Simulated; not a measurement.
# Bands by layer and vacuum level of monolayer HfNCl, part 3 of 3

How far below the vacuum do the levels of monolayer HfNCl lie, and where along the normal do they sit? Spin–orbit coupling is left out of the bands unless a step names it.

DFT, PBEsol, plane-wave PAW, default files, scalar-relativistic.

So far, gap on the k-mesh (eV): 2.34 in steps 2, 3, 4 and 5.

### Step 6. Field of 0.2 V/Å (continued)

Electronic bands along the path, in eV, zero at the valence-band maximum; v1 is the highest filled band, c1 the lowest empty one:

```csv
point,v4,v3,v2,v1,c1,c2,c3
K,-2.17,-1.31,-1.27,-0.09,2.33,3.60,5.42
halfway,-1.71,-1.46,-1.38,-0.41,3.67,4.23,4.78
Γ,-1.36,-1.19,-1.19,0.00,3.46,3.46,3.88
halfway,-1.89,-1.55,-1.28,-0.34,3.85,3.86,4.56
M,-2.15,-1.29,-0.61,-0.51,3.54,4.32,4.65
halfway,-1.89,-1.58,-0.74,-0.31,2.77,4.06,5.12
K,-2.17,-1.31,-1.27,-0.09,2.33,3.60,5.42
```

Side by side:

```
              quantity  this run  base run  difference
gap on the k-mesh (eV)    2.3350    2.3363    -0.00124
```

The value for the gap on the k-mesh stays at 2.34 eV, as in step 4 (changed since: field along the normal (V/Å) 0.2).

### Step 7. Field of 0.3 V/Å

A field of 0.3 V/Å is put across the sheet, as a gate would, with the atoms held; the dipole correction keeps the images out.

input.yaml

```yaml
crystal:
  lattice:
    - [3.5645868965, -3.0e-10, 0.0]
    - [-1.782293448, 3.0870228065, 0.0]
    - [0.0, 0.0, 21.2052067751]
  atoms:
    - { symbol: Cl, position: [0.3333333333, 0.6666666667, 0.6446579542] }
    - { symbol: Hf, position: [0.6666666667, 0.3333333333, 0.5607575881] }
    - { symbol: "N", position: [0.0, 0.0, 0.5401408219] }
    - { symbol: "N", position: [0.6666666667, 0.3333333333, 0.4598591781] }
    - { symbol: Hf, position: [0.0, 0.0, 0.4392424119] }
    - { symbol: Cl, position: [0.3333333333, 0.6666666667, 0.3553420458] }
kpoints:
  mp_grid: { grid: [12, 12, 1] }
  band_path:
    path:
      - [0.3333333333333, 0.3333333333333, 0.0]
      - [0.0, 0.0, 0.0]
      - [0.5, 0.0, 0.0]
      - [0.3333333333333, 0.3333333333333, 0.0]
    npoints: 16
scf:
  occupations: { method: fermi_dirac, width: 0.02 }
  n_extra_bands: 8
hamiltonian:
  xc: pbesol
  pseudopotentials: { kind: paw }
output:
  forces: true
  write_potential: true
  volumetric_format: []
  fatbands: true
efield:
  axis: 3
  dipole_correction: true
  amplitude: 0.3
```

Run with:

```bash
$ dft run input.yaml --threads 4 --pin off --max-ram 11264MiB --backend cpu --events-out ev --progress --plain --runs-dir out
```

Run time: 17 s. Hardware: 4 threads of Arm Neoverse V2, shared host; peak memory 0.68 GiB.

This step gave:

| Property | Result |
| --- | --- |
| free energy | -34086.1287 eV |
| Fermi energy | 2.014 eV |
| gap on the k-mesh | 2.333 eV |
| gap on the path | 2.329 eV |
| least direct gap on the path | 2.426 eV |
| valence top on path | 0.0047 eV |
| dipole of the cell along the normal | 0.127 e*A |

The electronic bands at the labelled points (eV, zero at the valence-band maximum; v1 is the highest filled band, c1 the lowest empty one):

```csv
point,v4,v3,v2,v1,c1,c2,c3
K,-2.16,-1.32,-1.25,-0.09,2.33,3.60,5.40
halfway,-1.71,-1.45,-1.38,-0.41,3.67,4.23,4.78
Γ,-1.39,-1.16,-1.16,0.00,3.46,3.46,3.87
halfway,-1.89,-1.54,-1.27,-0.34,3.85,3.86,4.56
M,-2.13,-1.28,-0.61,-0.51,3.53,4.31,4.65
halfway,-1.89,-1.58,-0.74,-0.31,2.77,4.06,5.12
K,-2.16,-1.32,-1.25,-0.09,2.33,3.60,5.40
```

Side by side:

```
              quantity  this run  base run  difference
gap on the k-mesh (eV)    2.3334    2.3363    -0.00282
```

For the gap on the k-mesh, step 4 gave 2.34 eV; this run, with field along the normal (V/Å) 0.3, gives 2.33 eV.

### Step 8. Field of 0.4 V/Å

A field of 0.4 V/Å is put across the sheet, as a gate would, with the atoms held; the dipole correction keeps the images out.

input.yaml, as its differences from that of step 7:

```diff
@@ -35,2 +35,2 @@
   dipole_correction: true
-  amplitude: 0.3
+  amplitude: 0.4
```

The job ended after 18 s (4 threads; peak memory 0.68 GiB).

Numbers from this step:

```
free energy                         : -34086.1436 eV
Fermi energy                        : 2.012 eV
gap on the k-mesh                   : 2.331 eV
gap on the path                     : 2.326 eV
least direct gap on the path        : 2.425 eV
valence top on path                 : 0.0049 eV
dipole of the cell along the normal : 0.17 e*A
```

Electronic bands along the path, in eV, zero at the valence-band maximum; v1 is the highest filled band, c1 the lowest empty one:

```
  point     v4     v3     v2     v1    c1    c2    c3
      K  -2.14  -1.33  -1.24  -0.09  2.33  3.60  5.38
halfway  -1.71  -1.44  -1.37  -0.40  3.66  4.23  4.77
      Γ  -1.43  -1.12  -1.12   0.00  3.46  3.46  3.87
halfway  -1.91  -1.53  -1.26  -0.34  3.84  3.85  4.56
      M  -2.10  -1.28  -0.62  -0.51  3.53  4.31  4.65
halfway  -1.88  -1.58  -0.74  -0.31  2.77  4.06  5.11
      K  -2.14  -1.33  -1.24  -0.09  2.33  3.60  5.38
```

Side by side:

```
              quantity  this run  base run  difference
gap on the k-mesh (eV)    2.3312    2.3363    -0.00506
```

For the gap on the k-mesh, step 4 gave 2.34 eV; this run, with field along the normal (V/Å) 0.4, gives 2.33 eV.

### Step 9. What came out

| Property | Result |
| --- | --- |
| ionisation potential | 6.68 eV |
| electron affinity (Kohn–Sham) | 4.34 eV |
| Hf 5d centre of the filled part above −10 eV, from the plotted curve, layer 3 | -3.04 eV |

In words: The valence top of monolayer HfNCl lies 6.68 eV below the vacuum and the lowest empty level 4.34 eV. The gap on the path is indirect, from a point between K and Γ to K. At 21.2 eV the valence spectrum has its highest listed peaks within 9.15 eV at 1.8 eV (Cl 3p) and 3.7 eV (Cl 3p). At 1486.7 eV the valence spectrum has its highest listed peak within 13 eV at 10.7 eV (Hf 4f). The shell named is the one with most of the intensity, cross sections included, not always the one with most states there. In the main run, from 1486.7 eV towards hard X-rays the Cl 3s share grows by 21 points, as its cross section falls more slowly with photon energy than those of the shells it gains on. With a field of 0.4 V/Å along the normal, the gap stays within 0.02 eV. The structure comes from a computed Materials Project entry, not from a measurement. The in-plane lattice is the parent's, not this functional's own, and band edges are sensitive to such strain. Semilocal functionals put filled localised shells such as Hf 4f too near the top of the filled states. Spin–orbit coupling is left out, which matters for the heavy atoms here. The affinity uses the Kohn–Sham gap, which is too small, so the true affinity is lower and the true ionisation potential usually higher.

[Logs are printed without paths, hosts, clocks, repeated set-up lines and the standing remarks that a program may print on its own settings, such as how far it seeks lower states.]

[Hosts, paths, dates, database ids (printed as entryN), source tags and the programs' standing remarks are cut or masked in the printed files.]

[Maps of the electrostatic potential energy from the program leave out the sawtooth potential of an applied field or a dipole correction, so their vacuum need not be flat; work functions include it.]
